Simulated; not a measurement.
# Angle-resolved view of bilayer ZrBrN, part 3 of 4

Aim: the bands that angle-resolved photoemission would see on bilayer ZrBrN, and the vacuum level.

DFT, PBEsol, plane-wave PAW, default files, scalar-relativistic.

So far, gap on the k-mesh (eV): step 3 (relaxing the atoms) 1.49.

## (4) Layer-resolved bands, DOS and potential (continued)

Sums over each group's atoms; left-over states aren't shared out by site. Site centres, by row:

```
       group  element  shell  occupied states  centre of occupied part (eV)  centre up to the window's top (eV)
     layer 1       Br     4s            1.863                        -13.83                              -13.43
     layer 1       Br     4p            5.306                        -2.556                              -2.173
     layer 2       Zr     5s           0.5156                        -9.654                              -7.869
     layer 2       Zr     4p            5.773                        -26.35                              -26.35
     layer 2       Zr     4d            2.614                        -4.842                              0.1111
     layer 2        N     2s            1.506                        -12.87                              -12.17
     layer 2        N     2p            4.126                        -3.228                              -2.636
     layer 3        N     2s            1.506                        -12.87                              -12.18
     layer 3        N     2p            4.127                        -3.227                              -2.636
     layer 3       Zr     5s           0.5168                        -9.687                              -7.788
     layer 3       Zr     4p            5.772                        -26.35                              -26.35
     layer 3       Zr     4d            2.619                        -4.857                             0.09294
      middle       Br     4s            3.724                        -13.88                              -13.47
      middle       Br     4p             10.6                        -2.663                              -2.295
other layers       Zr     5s            1.032                        -9.671                              -7.828
other layers       Zr     4p            11.54                        -26.35                              -26.35
other layers       Zr     4d            5.232                        -4.849                               0.102
other layers        N     2s            3.013                        -12.87                              -12.17
other layers        N     2p            8.254                        -3.228                              -2.636
other layers       Br     4s            1.863                        -13.83                              -13.43
other layers       Br     4p            5.306                        -2.556                              -2.173
```

Window up to 4.7 eV. Shell moments, by row:

| element | shell | occupied states an atom | centre of occupied part (eV) | rms width of occupied part (eV) | centre up to the window's top (eV) | rms width up to the window's top (eV) |
| --- | --- | --- | --- | --- | --- | --- |
| Br | 4s | 1.862 | -13.85 | 2.199 | -13.45 | 3.437 |
| Br | 4p | 5.303 | -2.609 | 1.843 | -2.234 | 2.35 |
| Zr | 5s | 0.5162 | -9.671 | 6.037 | -7.828 | 7.284 |
| Zr | 4p | 5.772 | -26.35 | 0.2095 | -26.35 | 0.2095 |
| Zr | 5p* | 0.2891 | -5.979 | 4.876 | -1.461 | 6.1 |
| Zr | 4d | 2.616 | -4.849 | 4.231 | 0.102 | 4.99 |
| N | 2s | 1.506 | -12.87 | 3.309 | -12.17 | 4.664 |
| N | 2p | 4.127 | -3.228 | 4.021 | -2.636 | 4.295 |

Recipe: projected DOS times atomic cross section and asymmetry factor (unpolarised light, 45° from the beam), occupied states only, Fermi edge at 77 K, a Lorentzian width of 0.1 eV growing by 0.03 eV per eV of binding energy, and a resolution of 0.45 eV. Each atom is damped by exp[−depth/(λ cos θ)], θ = 75° from the normal, λ from the universal curve. Curves are cut 10 eV under the photon energy, above any shell that the free atom's threshold puts out of reach, or at the lower edge of the window: 11.2 eV at 21.2 eV, 28.6 eV at 150 eV, 28.6 eV at 1486.7 eV, 28.6 eV at 5414.7 eV and 28.6 eV at 8047.8 eV. A star in tables and legends marks shells that hold the states left over by the projection (0.4 % of the filled ones), a stand-in for orbitals that the files don't project on. Matrix elements of the solid and inelastic losses aren't modelled, nor non-dipole terms, which matter above 3 keV.

How the area divides among the shells (%):

| shell | 21.2 eV | 150 eV | 1486.7 eV | 5414.7 eV | 8047.8 eV |
| --- | --- | --- | --- | --- | --- |
| Br 4s | 0.0 | 14.5 | 10.8 | 17.0 | 20.4 |
| Br 4p | 50.1 | 27.3 | 22.8 | 18.5 | 17.0 |
| Zr 4p | 0.0 | 24.3 | 55.2 | 59.5 | 58.4 |
| Zr 4d | 26.4 | 10.0 | 6.7 | 2.0 | 1.3 |
| N 2s | 0.0 | 9.9 | 3.4 | 1.9 | 1.6 |
| N 2p | 23.5 | 13.6 | 0.6 | 0.1 | 0.1 |

Cross sections used, in Mb an electron:

```
shell  21.2 eV  150 eV  1486.7 eV  5414.7 eV  8047.8 eV
Br 4s        -   0.046     0.0013     9.5e-5     3.9e-5
Br 4p      3.2   0.026     8.7e-4     3.2e-5     9.9e-6
Zr 4p        -   0.056     0.0024     1.1e-4     3.5e-5
Zr 4d      5.5   0.047     5.6e-4     6.9e-6     1.5e-6
 N 2s        -    0.12     5.8e-4     1.4e-5     4.1e-6
 N 2p      3.1   0.053     2.8e-5     1.8e-7     3.6e-8
```

Regions along c: top from 20.5 to 27.7 Å, middle from 12.6 to 19.1 Å.

States with weight above 0.08 nearest the zero at K of the zone, within the window kept, -5.2 to 5.0 eV (levels that the program groups as degenerate share a row):

```
E (eV)  weight, total  weight, top  weight, middle
 -2.85           2.00         0.97            0.04
 -2.43           1.00         0.05            0.20
 -2.35           2.00         0.91            0.12
 -2.30           1.00         0.03            0.31
 -1.57           1.00         0.40            0.08
 -1.54           1.00         0.40            0.10
 -1.52           2.00         0.20            0.87
 -0.42           2.00         0.50            0.12
  1.49           2.00         0.50            0.27
  2.73           2.00         0.50            0.37
```

States with weight above 0.08 nearest the zero at Γ of the zone, within the window kept, -5.2 to 5.0 eV (levels that the program groups as degenerate share a row):

| E (eV) | weight, total | weight, top | weight, middle |
| --- | --- | --- | --- |
| -2.50 | 1.00 | 0.29 | 0.21 |
| -1.90 | 1.00 | 0.21 | 0.48 |
| -0.96 | 2.00 | 0.13 | 1.57 |
| -0.84 | 2.00 | 0.51 | 0.88 |
| -0.74 | 2.00 | 0.87 | 0.23 |
| -0.69 | 2.00 | 0.49 | 0.92 |
| -0.28 | 1.00 | 0.27 | 0.17 |
| 0.00 | 1.00 | 0.22 | 0.27 |
| 2.51 | 2.00 | 0.49 | 0.49 |
| 2.52 | 2.00 | 0.50 | 0.48 |

States with weight above 0.08 nearest the zero at M of the zone, within the window kept, -5.2 to 5.0 eV (levels that the program groups as degenerate share a row):

```csv
E (eV),"weight, total","weight, top","weight, middle"
-2.08,1.00,0.04,0.87
-1.87,1.00,0.36,0.26
-1.81,1.00,0.47,0.05
-1.73,1.00,0.14,0.65
-1.36,1.00,0.30,0.14
-1.21,1.00,0.16,0.31
-1.08,1.00,0.25,0.06
-1.07,1.00,0.25,0.07
-1.02,1.00,0.31,0.13
-0.88,1.00,0.23,0.21
```

The largest force component on a free atom is 0.085 eV/Å. The relaxation held a dispersion term that this run leaves out, so the two needn't agree; the term doesn't enter the levels.

## (5) Before relaxation

The unrelaxed cell shows how much of the result comes from relaxation.

The input, input.yaml:

```yaml
crystal:
  lattice:
    - [3.654122004, 0.0, 0.0]
    - [-1.827061002, 3.164562484, 0.0]
    - [0.0, 0.0, 31.7059839513]
  atoms:
    - { symbol: Br, position: [0.666666667, 0.333333333, 0.763451593] }
    - { symbol: Zr, position: [0.0, 0.0, 0.7010286] }
    - { symbol: "N", position: [0.333333333, 0.666666667, 0.687341667] }
    - { symbol: "N", position: [0.0, 0.0, 0.632812579] }
    - { symbol: Zr, position: [0.333333333, 0.666666667, 0.619125646] }
    - { symbol: Br, position: [0.666666667, 0.333333333, 0.556702653] }
    - { symbol: Br, position: [0.0, 0.0, 0.443297347] }
    - { symbol: Zr, position: [0.333333333, 0.666666667, 0.380874354] }
    - { symbol: "N", position: [0.666666667, 0.333333333, 0.367187421] }
    - { symbol: "N", position: [0.333333333, 0.666666667, 0.312658333] }
    - { symbol: Zr, position: [0.666666667, 0.333333333, 0.2989714] }
    - { symbol: Br, position: [0.0, 0.0, 0.236548407] }
kpoints:
  mp_grid: { grid: [12, 12, 1] }
scf:
  occupations: { method: fermi_dirac, width: 0.02 }
  n_extra_bands: 13
hamiltonian:
  xc: pbesol
  pseudopotentials: { kind: paw }
output:
  forces: true
  write_potential: true
  volumetric_format: []
  efg: { contact_densities: true }
  dos:
    projected: true
    de: 0.05
    e_range: [-30, 12]
    method: { smearing: { sigma: 0.12, scheme: gaussian } }
  eigenstates:
    kpoints:
      - [0.33333333, 0.33333333, 0.0]
      - [0.3125, 0.3125, 0.0]
      - [0.29166667, 0.29166667, 0.0]
      - [0.27083333, 0.27083333, 0.0]
      - [0.25, 0.25, 0.0]
      - [0.22916667, 0.22916667, 0.0]
      # [... 30 more points ...]
      - [0.375, 0.25, 0.0]
      - [0.35416667, 0.29166667, 0.0]
    e_range: [-8.0, 6.0]
    unfold:
      supercell_matrix: [[1, 0, 0], [0, 1, 0], [0, 0, 1]]
      layers:
        axis: 3
        edges: [0.110389, 0.339923, 0.396625, 0.603375, 0.660076, 0.88961]
```

Run with:

```bash
dft run input.yaml --threads 4 --pin off --max-ram 12288MiB --backend cpu --events-out ev --progress --plain --runs-dir out
```

Numbers of over 12 decimals in the logs are rounded to 6 here.

The program printed:

```text
[...]
Crystal: 12 atoms, lattice volume = 366.638 Å³
Basis set: ecut = 420 eV, 7041 PW (Γ), exchange–correlation on 50×50×432 points (8 copies of the dense FFT grid, shifted against one another)
Bands: 61, of which v1, the nominal top of the filled ones, is band 48 counted from 1 (47 counted from 0)
Symmetry: 12 space group operations
[...]
k-points: 19 of 144
[...]
SCF iter   1: F=—  HF=-28995.274448 eV  |F-HF|=—  |Δ(HF+E_count)|=         —  Δρ=7.92e-3  dr2=2.84e-1  ethr=1.77e-3  ⟨swp⟩=8.4  Hψ=5516  notcnv=0  defer=5
[...]
SCF iter   9: F=-28995.225519 eV  HF=-28995.225519 eV  |F-HF|=3.44e-8  |Δ(HF+E_count)|=   2.69e-7  Δρ=2.78e-6  dr2=4.81e-8  ethr=1.04e-10  ⟨swp⟩=20.1  Hψ=11044  notcnv=0
SCF 1 converged in 9 iterations: F = -28995.225519 eV  dr2 = 4.81e-8
[...]
SCF converged after 9 iterations
Free energy (F): -28995.225519 eV
[...]
Internal energy: -28995.225519 eV  (E = F + TS)
E sigma→0 (E₀):  -28995.225519 eV
Fermi energy:    3.412753 eV
[...]
--- Forces (eV/Å), atoms counted from 1 ---
  atom   1  Br    -0.00000000    -0.00000000    -0.20650752
  atom   2  Zr    -0.00000000    -0.00000000    -0.19155392
  atom   3  N      0.00000000     0.00000000     0.00925473
  atom   4  N     -0.00000000    -0.00000000    -0.01074344
  atom   5  Zr    -0.00000000     0.00000000     0.19584316
  atom   6  Br     0.00000000     0.00000000     0.20225542
  atom   7  Br     0.00000000    -0.00000000    -0.20225542
  atom   8  Zr     0.00000000    -0.00000000    -0.19584316
  atom   9  N      0.00000000     0.00000000     0.01074344
  atom  10  N      0.00000000    -0.00000000    -0.00925473
  atom  11  Zr     0.00000000     0.00000000     0.19155392
  atom  12  Br     0.00000000     0.00000000     0.20650752
  max |Σ_I F_I| component: 1.11e-16 eV/Å
[...]
atom   1  Br V_zz =    +7.591672   η = 0.0000   by run symmetry: allowed
            electrostatic potential = -4904.533794 V   contact ρ = 292714.650213 e/Å³
  atom   2  Zr V_zz =    +3.037575   η = 0.0000   by run symmetry: allowed
            electrostatic potential = -5916.738270 V   contact ρ = 489716.488217 e/Å³
  atom   3  N  V_zz =    -0.686181   η = 0.0000   by run symmetry: allowed
            electrostatic potential = -510.571280 V   contact ρ = 1405.222989 e/Å³
  atom   4  N  V_zz =    -0.685060   η = 0.0000   by run symmetry: allowed
            electrostatic potential = -510.572216 V   contact ρ = 1405.224916 e/Å³
  atom   5  Zr V_zz =    +3.052026   η = 0.0000   by run symmetry: allowed
            electrostatic potential = -5916.739306 V   contact ρ = 489716.496501 e/Å³
  atom   6  Br V_zz =    +7.677610   η = 0.0000   by run symmetry: allowed
            electrostatic potential = -4904.527811 V   contact ρ = 292714.918192 e/Å³
  atom   7  Br V_zz =    +7.677610   η = 0.0000   by run symmetry: allowed
            electrostatic potential = -4904.527811 V   contact ρ = 292714.918192 e/Å³
  atom   8  Zr V_zz =    +3.052026   η = 0.0000   by run symmetry: allowed
            electrostatic potential = -5916.739306 V   contact ρ = 489716.496501 e/Å³
  atom   9  N  V_zz =    -0.685060   η = 0.0000   by run symmetry: allowed
            electrostatic potential = -510.572216 V   contact ρ = 1405.224916 e/Å³
  atom  10  N  V_zz =    -0.686181   η = 0.0000   by run symmetry: allowed
            electrostatic potential = -510.571280 V   contact ρ = 1405.222989 e/Å³
  atom  11  Zr V_zz =    +3.037575   η = 0.0000   by run symmetry: allowed
            electrostatic potential = -5916.738270 V   contact ρ = 489716.488217 e/Å³
  atom  12  Br V_zz =    +7.591672   η = 0.0000   by run symmetry: allowed
            electrostatic potential = -4904.533794 V   contact ρ = 292714.650213 e/Å³
--- Band table (eV; the first three rows and the last of 19) ---
  k-point 0: bands = [... 44 lower, 2.0488, 2.0488, 2.4709, 2.6250, 5.1996, 5.1996, 5.2004, 5.2004, ... 9 higher]
  k-point 1: bands = [... 44 lower, 1.9759, 1.9997, 2.5390, 2.6214, 5.2594, 5.2617, 5.3080, 5.3192, ... 9 higher]
  k-point 2: bands = [... 44 lower, 1.8165, 1.8464, 2.4099, 2.4422, 5.3945, 5.3991, 5.4764, 5.5163, ... 9 higher]
  k-point 18: bands = [... 44 lower, 1.1265, 1.1265, 2.2204, 2.2204, 4.1920, 4.1920, 5.3067, 5.3067, ... 9 higher]
```

Wall time 14 s (4 threads of Intel Xeon Platinum 8488C (Sapphire Rapids), shared host); peak memory 1.2 GiB; 54 s of CPU time.

Numbers from this step:

- free energy: -28995.2255 eV
- Fermi energy: 3.413 eV
- gap on the k-mesh: 1.567 eV
- share of occupied states in no projected shell: 0.0041 of the occupied states in the window
- ionisation potential, upper face: 6.250 eV
- upper vacuum level less the lowest empty level (Kohn–Sham affinity): 4.683 eV
- ionisation potential, lower face: 6.250 eV

A(k,E), total over k along the path and E. Zero: valence-band maximum.

Ten even steps from '_' (0.1 eV⁻¹) to '@' (11.2 eV⁻¹), each cell a mean:
```
++**++++----::..--==..________::==::::--======++++++++++**++
====++++==----....::++==----====::::------==========++++====
______..--==++++++==--++**++==--==------++==----++--..______
__..::::::::::----====--------======++==--==++==::..::::..__
::..__..::....::::--==++++++==--::..____________..::____..::
__..::::____________________________________________::::..__
::..____________________________________________________..::
____________________________________________________________
____________________________________________________________
::....______..::::::----------::::::..________________....::
....::----::::..--==**@@@@@@%%++------------========--::....
==----==++++++++======..__..--++====++++++****++======----==
--==**********++**==::........--++++++**##**++++++++======--
**==--------==++::....::::::....::==++::::----------++++++**
##%%##++------==++++--::..::--==++====--====++********##%%##
++++++######**======**##%%##**++==++**##%%**++++++****++++++
**++==========++++**####%%%%##**++====------------------==**
..::::::::::::::::::..______....::::::::::..______..::::::..
________________________________________..::::::::::..______
____________________________________________________________
____________________________________________________________
____________________________________________________________
```
Columns: k along the path (Å⁻¹) from 0 to 2.71; rows upwards: E (eV) from -6.91 to 4.89.

Peaks of A(k,E) at the labelled points: for each region the eleven nearest the zero at most, each over 6 % of that point's highest, and the highest may be left out; weight and spread sum the levels within three half widths or 0.3 eV, so near peaks share levels. Peaks of the spectral function, the first 40 of 96 rows:

| point | weight on | E (eV) | A (1/eV) | weight near the peak | rms spread of levels (eV) |
| --- | --- | --- | --- | --- | --- |
| K | total | -4.15 | 13.22 | 4 | 0.005 |
| K | total | -3.69 | 7.663 | 2 | 0 |
| K | total | -3.19 | 12.69 | 4 | 0.034 |
| K | total | -2.73 | 13.88 | 4 | 0.012 |
| K | total | -2.25 | 13.39 | 4 | 0.016 |
| K | total | -1.49 | 13.06 | 4 | 0.004 |
| K | total | -0.41 | 6.562 | 2 | 0 |
| K | total | 1.57 | 6.505 | 2 | 0 |
| K | total | 2.69 | 6.504 | 2 | 0 |
| K | total | 4.31 | 12.88 | 4 | 0.016 |
| K | total | 4.85 | 9.746 | 4 | 0.062 |
| K | top | -4.15 | 3.278 | 0.994 | 0.005 |
| K | top | -3.69 | 1.915 | 0.5 | 0 |
| K | top | -3.19 | 3.271 | 0.988 | 0.025 |
| K | top | -2.73 | 3.554 | 1.025 | 0.012 |
| K | top | -2.25 | 3.401 | 0.996 | 0.007 |
| K | top | -1.51 | 3.251 | 0.997 | 0.004 |
| K | top | -0.41 | 1.64 | 0.5 | 0 |
| K | top | 1.57 | 1.621 | 0.498 | 0 |
| K | top | 2.69 | 1.631 | 0.502 | 0 |
| K | top | 4.31 | 3.197 | 0.991 | 0.015 |
| K | top | 4.83 | 2.563 | 1.01 | 0.061 |
| K | middle | -4.15 | 3.714 | 1.137 | 0.003 |
| K | middle | -3.19 | 5.287 | 1.802 | 0.04 |
| K | middle | -2.73 | 5.403 | 1.612 | 0.012 |
| K | middle | -2.25 | 2.061 | 0.565 | 0.019 |
| K | middle | -1.49 | 2.656 | 0.81 | 0.002 |
| K | middle | 1.57 | 0.484 | 0.145 | 0 |
| K | middle | 2.69 | 0.625 | 0.189 | 0 |
| K | middle | 4.29 | 2.806 | 0.868 | 0.01 |
| K | middle | 4.91 | 2.031 | 0.805 | 0.061 |
| Γ | total | -3.95 | 18.13 | 6 | 0.038 |
| Γ | total | -3.39 | 15.86 | 6 | 0.084 |
| Γ | total | -2.39 | 3.872 | 1 | 0 |
| Γ | total | -2.07 | 3.781 | 1 | 0 |
| Γ | total | -0.63 | 19.04 | 8 | 0.061 |
| Γ | total | -0.15 | 5.269 | 2 | 0.077 |
| Γ | total | -0.03 | 4.922 | 2 | 0.077 |
| Γ | total | 2.57 | 13.01 | 4 | 0 |
| Γ | total | 3.21 | 7.418 | 2 | 0.007 |

The DOS has structure finer than the step of the table below, so its rows give means over 1 eV, whole bins alone (the curve runs from -28.5 to 4.61 eV). Peaks (eV: height): total -26.6: 29.9, -26.2: 52.8, -14.0: 18.5, -3.7: 18.7; Br 4p -3.7: 6.51, -2.9: 6.80, -1.8: 9.59; N 2p -3.7: 6.82, -1.9: 3.97, -1.3: 4.77, -0.7: 5.19; Zr 4d 2.8: 7.65, 3.4: 6.17, 3.8: 8.35, 4.2: 8.19; N 2s -12.4: 10.8.

* holds the states left over by the projection beside any projected weight of its own. Table of DOS by E, zero at the valence-band maximum; means over each step; 7 of 9 lines; values in states/eV/cell:

| E (eV) | total | Br 4p | N 2p | Zr 4d | N 2s | Zr 5s | Zr 5p* |
| --- | --- | --- | --- | --- | --- | --- | --- |
| -27 | 6.17 | 0.0204 | 0.0790 | 0.0340 | 0.177 | 0.0384 | 0 |
| -26 | 17.8 | 0.0378 | 0.325 | 0.0417 | 0.0503 | 0.0357 | 0 |
| -25 | 0 | 0 | 0 | 0 | 0 | 0 | 0 |
| -24 | 0 | 0 | 0 | 0 | 0 | 0 | 0 |
| -23 | 0 | 0 | 0 | 0 | 0 | 0 | 0 |
| -22 | 0 | 0 | 0 | 0 | 0 | 0 | 0 |
| -21 | 0 | 0 | 0 | 0 | 0 | 0 | 0 |
| -20 | 0 | 0 | 0 | 0 | 0 | 0 | 0 |
| -19 | 0 | 0 | 0 | 0 | 0 | 0 | 0 |
| -18 | 0 | 0 | 0 | 0 | 0 | 0 | 0 |
| -17 | 0 | 0 | 0 | 0 | 0 | 0 | 0 |
| -16 | 0 | 0 | 0 | 0 | 0 | 0 | 0 |
| -15 | 0.585 | 0.00213 | 0.00187 | 0.00501 | 0.0217 | 0.120 | 0.00254 |
| -14 | 7.41 | 0.0307 | 0.0160 | 0.340 | 0.0474 | 0.414 | 0.0306 |
| -13 | 3.88 | 0.00668 | 0.0186 | 0.487 | 2.57 | 0.421 | 0.152 |
| -12 | 4.12 | 0.00636 | 0.00729 | 0.809 | 3.00 | 0.0951 | 0.168 |
| -11 | 0 | 0 | 0 | 0 | 0 | 0 | 0 |
| -10 | 0 | 0 | 0 | 0 | 0 | 0 | 0 |
| -9 | 0 | 0 | 0 | 0 | 0 | 0 | 0 |
| -8 | 0 | 0 | 0 | 0 | 0 | 0 | 0 |
| -7 | 0 | 0 | 0 | 0 | 0 | 0 | 0 |
| -6 | 0 | 0 | 0 | 0 | 0 | 0 | 0 |
| -5 | 1.97 | 0.426 | 0.780 | 0.533 | 0.00261 | 0.183 | 0.0191 |
| -4 | 11.1 | 3.54 | 4.05 | 2.83 | 0.0414 | 0.322 | 0.210 |
| -3 | 11.6 | 5.00 | 3.46 | 2.55 | 0.0880 | 0.268 | 0.166 |
| -2 | 11.7 | 6.88 | 2.91 | 1.52 | 0.0382 | 0.101 | 0.165 |
| -1 | 10.2 | 4.86 | 4.05 | 1.09 | 0.0127 | 0.0571 | 0.167 |
| 0 | 1.42 | 0.436 | 0.825 | 0.123 | 0.00126 | 0.00835 | 0.0258 |
| 1 | 0.0171 | 0.00136 | 0.00161 | 0.0138 | 0 | 1.1e-5 | 2.0e-4 |
| 2 | 1.16 | 0.0407 | 0.136 | 0.948 | 0.00209 | 0.00814 | 0.0245 |
| 3 | 7.04 | 0.325 | 0.585 | 5.70 | 0.0620 | 0.119 | 0.228 |
| 4 | 9.17 | 0.732 | 0.669 | 6.98 | 0.125 | 0.122 | 0.466 |

[end of part 3 of 4]

[Logs are printed without paths, hosts, clocks, repeated set-up lines and the standing remarks that a program may print on its own settings, such as how far it seeks lower states.]

[Hosts, paths, dates, database ids (printed as entryN), source tags and the programs' standing remarks are cut or masked in the printed files.]

[Maps of the electrostatic potential energy from the program leave out the sawtooth potential of an applied field or a dipole correction, so their vacuum need not be flat; work functions include it.]
